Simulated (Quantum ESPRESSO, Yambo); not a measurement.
A series of runs on LiF (Griceite).

```cif
data_structure
_symmetry_space_group_name_H-M 'P 1'
_symmetry_Int_Tables_number 1
_cell_length_a 2.8482
_cell_length_b 2.8482
_cell_length_c 2.8482
_cell_angle_alpha 60.000
_cell_angle_beta 60.000
_cell_angle_gamma 60.000
_cell_volume 16.34
loop_
_atom_site_label
_atom_site_type_symbol
_atom_site_fract_x
_atom_site_fract_y
_atom_site_fract_z
_atom_site_occupancy
Li1 Li 0.00000 0.00000 0.00000 1
F2 F 0.50000 0.50000 0.50000 1
```

The cell and positions come from the Crystallography Open Database and are kept as given unless a step says otherwise.

G0W0 on PBE (4×4×4 mesh, Godby-Needs plasmon pole) with the bands raised and the other setting held. Program: Yambo 5.3.0.

```
                             run  1000 / bands  G0W0 gap (eV)
197 bands, screening to 210.9 eV         5.076         13.389
142 bands, screening to 210.9 eV         7.042         13.359
 53 bands, screening to 210.9 eV         18.87         13.225
 29 bands, screening to 210.9 eV         34.48         13.160
 16 bands, screening to 210.9 eV          62.5         13.290
```

Fit the values against 1000 / bands by a straight line and predict the withheld run, 94 bands, screening to 210.9 eV (1000 / bands = 10.64). How good is the prediction?

Least squares: the means are x = 25.59 and y = 13.285 eV; Σ(x − x̄)(y − ȳ) = -4.058 and Σ(x − x̄)² = 2251, so the slope is -0.001802.

G0W0: 13.331 −0.00180 x eV, with an r.m.s. residual of 0.075 eV. It predicts 13.312 eV; the run gave 13.309 eV, a miss of −0.003 eV, 1 % of the range of the series. The miss is well under the scatter of the fit, which is partly luck.

With all rows in place the slope between neighbours lies between -0.01525 and +0.004622, so the series is no line and its intercept is not to be trusted.

Bands and cutoff are coupled, so one setting never gives the basis limit.

Limits: not at the basis limit; coarse k mesh.

Measured cost of this study's runs, whether or not they are used above (PBE, LiF, 2 atoms, cutoff 72 Ry), all on 8 MPI ranks of Arm Neoverse V1, shared host:

| program | run | k-mesh | bands | wall time |
| --- | --- | --- | --- | --- |
| Quantum ESPRESSO's pw.x | SCF | 8×8×8 | – | 2.1 s |
| Quantum ESPRESSO's pw.x | states at fixed density | 4×4×4 | 197 | 5.6 s |

Each time is that of one step. Some steps read the files of earlier runs, which need not all be listed here.

[Paths, hosts, dates, memory and timing lines, banners, echoed tables and standing remarks are left out of the program output.]

[Logs are printed without paths, hosts, clocks, repeated set-up lines and the standing remarks that a program may print on its own settings, such as how far it seeks lower states.]

[Runs of the session that timed out or met a known fault of the program may be left out.]

[Hosts, paths, dates, database ids (printed as entryN), source tags and the programs' standing remarks are cut or masked in the printed files.]

[This study's Quantum ESPRESSO runs used version 7.5.]
